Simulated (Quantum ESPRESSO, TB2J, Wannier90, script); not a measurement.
# CrTe: a test of exchange couplings that could not be completed, part 2 of 2

Aim: exchange couplings of CrTe from a Wannier model, and a test of them on the energies of other orders.

Quantum ESPRESSO, Wannier90 and TB2J; PBE, plane waves, collinear spins.

So far. Step 2 (The magnetic state): The run ends ferromagnetic, in the typed pattern. Step 5 (Another try): The number of functions must equal the number of projections that were written, unless a subset of them is selected.

## Step 8: Couplings by TB2J

On the command line:

```console
$ OMP_NUM_THREADS=1 wann2J.py --posfile POSCAR --efermi 13.6833 --kmesh 7 7 5 --elements Cr --prefix_up w_up --prefix_down w_dn --emin -14.9 --nz 60 --rcut 8 --np 1 --output_path TB2J_results > tb2j.out
```

Numbers of over 12 decimals in the logs are rounded to 6 here.

The log of the run:

```text
TB2J version 0.9.22
Copyright (C) 2018-2026  TB2J group.
This software is distributed with the 2-Clause BSD License, without any warranty. For more details, see the LICENSE file delivered with this software.
Reading atomic structure from file ./POSCAR.
Reading Wannier90 hamiltonian: spin up.
Reading Wannier90 hamiltonian: spin down.
Starting to calculate exchange.
Using CPU for calculation.
starting to prepare eigenvalues and eigenvectors for 245 k-points...
Finished preparing eigenvalues and eigenvectors.
starting to prepare eigenvalues and eigenvectors for 245 k-points...
Finished preparing eigenvalues and eigenvectors.
A gap is found at -16.780618, set emin to it.
Green's function Calculation started.
All calculation finished. The results are in TB2J_results directory.
```

The first shells as TB2J gives them (meV; mean, least and largest), not tested:

```
 pair  distance (Å)  pairs     mean   least  largest
Cr-Cr         3.106      4    -22.0   -28.6    -15.4
Cr-Cr         3.981     12  -0.0257   -3.88     1.85
Cr-Cr         5.049     24    -1.29   -3.15    0.984
Cr-Cr         6.211      4     1.74    1.63     1.84
Cr-Cr         6.895     12   -0.182  -0.444   0.0706
```

## Step 9: Order ferro ++

File order.in:

```
&control
  calculation = 'scf', prefix = 'w', outdir = './tmp', pseudo_dir = './pseudo'
/
&system
  ibrav = 0, nat = 4, ntyp = 2
  ecutwfc = 80
  occupations = 'smearing', smearing = 'fd', degauss = 0.003675
  nspin = 2
  starting_magnetization(1) = 0.321
/
&electrons
  conv_thr = 1e-07, mixing_beta = 0.25, mixing_mode = 'local-TF', electron_maxstep = 100
/
CELL_PARAMETERS angstrom
 3.98100000 0.00000000 0.00000000
 -1.99050000 3.44764713 0.00000000
 0.00000000 0.00000000 6.21100000
ATOMIC_SPECIES
 Cr 1.0 Cr.upf
 Te 1.0 Te.upf
ATOMIC_POSITIONS crystal
 Cr 0.00000000 0.00000000 0.00000000
 Cr 0.00000000 0.00000000 0.50000000
 Te 0.33333333 0.66666667 0.25000000
 Te 0.66666667 0.33333333 0.75000000
K_POINTS automatic
 9 9 5 0 0 0
```

On the command line:

```console
$ OMP_NUM_THREADS=1 mpirun -n 4 pw.x -nk 4 -in order.in > order.out
```

The log of the run:

```text
[excerpt: banner, timings and solver notes left out]
[banner, memory and clock lines left out]
     bravais-lattice index     =            0
     lattice parameter (alat)  =       7.5230  a.u.
     unit-cell volume          =     575.2718 (a.u.)^3
     number of atoms/cell      =            4
     number of atomic types    =            2
     number of electrons       =        60.00
[...]
xc contribution           =    -151.98666307 Ry
     ewald contribution        =    -485.94229085 Ry
     total magnetization       =     7.42 Bohr mag/cell
     absolute magnetization    =     7.90 Bohr mag/cell
     convergence has been achieved in  11 iterations
     XML data file, charge density, pseudopotentials, collected wavefunctions
                                        0.00s GPU  (     748 calls)
                                        0.00s GPU  (     748 calls)
[key lines of the parts left out:]
!    total energy              =    -775.46492734 Ry
the Fermi energy is    13.6672 ev
```

Run time: 4 min. Hardware: 4 MPI ranks.

The run ends ferromagnetic, with a largest moment of 3.47 μB and 0.001 eV an atom from the first run.

## Step 10: Order antiferro +−

Changes to order.in since step 9:

```diff
@@ -4,3 +4,3 @@
 &system
-  ibrav = 0, nat = 4, ntyp = 2
+  ibrav = 0, nat = 4, ntyp = 3
   ecutwfc = 80
@@ -9,2 +9,3 @@
   starting_magnetization(1) = 0.321
+  starting_magnetization(2) = -0.321
 /
@@ -18,7 +19,8 @@
 ATOMIC_SPECIES
- Cr 1.0 Cr.upf
+ Cr1 1.0 Cr.upf
+ Cr2 1.0 Cr.upf
  Te 1.0 Te.upf
 ATOMIC_POSITIONS crystal
- Cr 0.00000000 0.00000000 0.00000000
- Cr 0.00000000 0.00000000 0.50000000
+ Cr1 0.00000000 0.00000000 0.00000000
+ Cr2 0.00000000 0.00000000 0.50000000
  Te 0.33333333 0.66666667 0.25000000
```

The log of the run:

```text
[excerpt: banner, timings and solver notes left out]
[banner, memory and clock lines left out]
     bravais-lattice index     =            0
     lattice parameter (alat)  =       7.5230  a.u.
     unit-cell volume          =     575.2718 (a.u.)^3
     number of atoms/cell      =            4
     number of atomic types    =            3
     number of electrons       =        60.00
[...]
xc contribution           =    -151.89942395 Ry
     ewald contribution        =    -485.94229085 Ry
     total magnetization       =     0.00 Bohr mag/cell
     absolute magnetization    =     7.28 Bohr mag/cell
     convergence has been achieved in  12 iterations
     XML data file, charge density, pseudopotentials, collected wavefunctions
                                        0.00s GPU  (    1240 calls)
                                        0.00s GPU  (    1240 calls)
[key lines of the parts left out:]
!    total energy              =    -775.45446907 Ry
the Fermi energy is    13.4497 ev
```

It took 5.6 min on 4 MPI ranks.

The run ends antiferromagnetic, with a largest moment of 3.27 μB and 0.036 eV an atom from the first run.

## Step 11: Order antiferro q=(0,1/2,0) +−+−

Changes to order.in since step 10:

```diff
@@ -4,3 +4,3 @@
 &system
-  ibrav = 0, nat = 4, ntyp = 3
+  ibrav = 0, nat = 8, ntyp = 3
   ecutwfc = 80
@@ -16,3 +16,3 @@
  3.98100000 0.00000000 0.00000000
- -1.99050000 3.44764713 0.00000000
+ -3.98100000 6.89529427 0.00000000
  0.00000000 0.00000000 6.21100000
@@ -24,6 +24,10 @@
  Cr1 0.00000000 0.00000000 0.00000000
- Cr2 0.00000000 0.00000000 0.50000000
- Te 0.33333333 0.66666667 0.25000000
- Te 0.66666667 0.33333333 0.75000000
+ Cr2 0.00000000 0.50000000 0.00000000
+ Cr1 0.00000000 0.00000000 0.50000000
+ Cr2 0.00000000 0.50000000 0.50000000
+ Te 0.33333333 0.33333333 0.25000000
+ Te 0.33333333 0.83333333 0.25000000
+ Te 0.66666667 0.16666667 0.75000000
+ Te 0.66666667 0.66666667 0.75000000
 K_POINTS automatic
- 9 9 5 0 0 0
+ 10 5 5 0 0 0
```

The log of the run:

```text
[excerpt: banner, timings and solver notes left out]
[banner, memory and clock lines left out]
     bravais-lattice index     =            0
     lattice parameter (alat)  =       7.5230  a.u.
     unit-cell volume          =    1150.5437 (a.u.)^3
     number of atoms/cell      =            8
     number of atomic types    =            3
     number of electrons       =       120.00
[...]
xc contribution           =    -303.89256842 Ry
     ewald contribution        =    -971.88458122 Ry
     total magnetization       =     0.00 Bohr mag/cell
     absolute magnetization    =    14.98 Bohr mag/cell
     convergence has been achieved in  13 iterations
     XML data file, charge density, pseudopotentials, collected wavefunctions
                                        0.00s GPU  (    1738 calls)
                                        0.00s GPU  (    1738 calls)
[key lines of the parts left out:]
!    total energy              =   -1550.90663879 Ry
the Fermi energy is    13.6603 ev
```

It took 29 min on 4 MPI ranks.

The run ends antiferromagnetic, with a largest moment of 3.35 μB and 0.040 eV an atom from the first run.

## Step 12: Summary of results

| Property | Result |
| --- | --- |
| test of the couplings | not completed |

The Wannier model misses the run's bands near the Fermi energy by more than the limits of 50 meV r.m.s. or 400 meV, so its couplings aren't tested.

[Logs and program files are shortened in this print: banners, set-up blocks, solver, clock and traceback lines can be left out without a mark of their own.]

[Logs are printed without paths, hosts, clocks, repeated set-up lines and the standing remarks that a program may print on its own settings, such as how far it seeks lower states.]

[Hosts, paths, dates, database ids (printed as entryN), source tags and the programs' standing remarks are cut or masked in the printed files.]

[Where a cell is said to come from a database of computed structures, the database is the Materials Project.]

[Lattice constants of own cells that a recipe calls measured were typed without a cited source.]

[This study's Quantum ESPRESSO runs used version 7.5.]
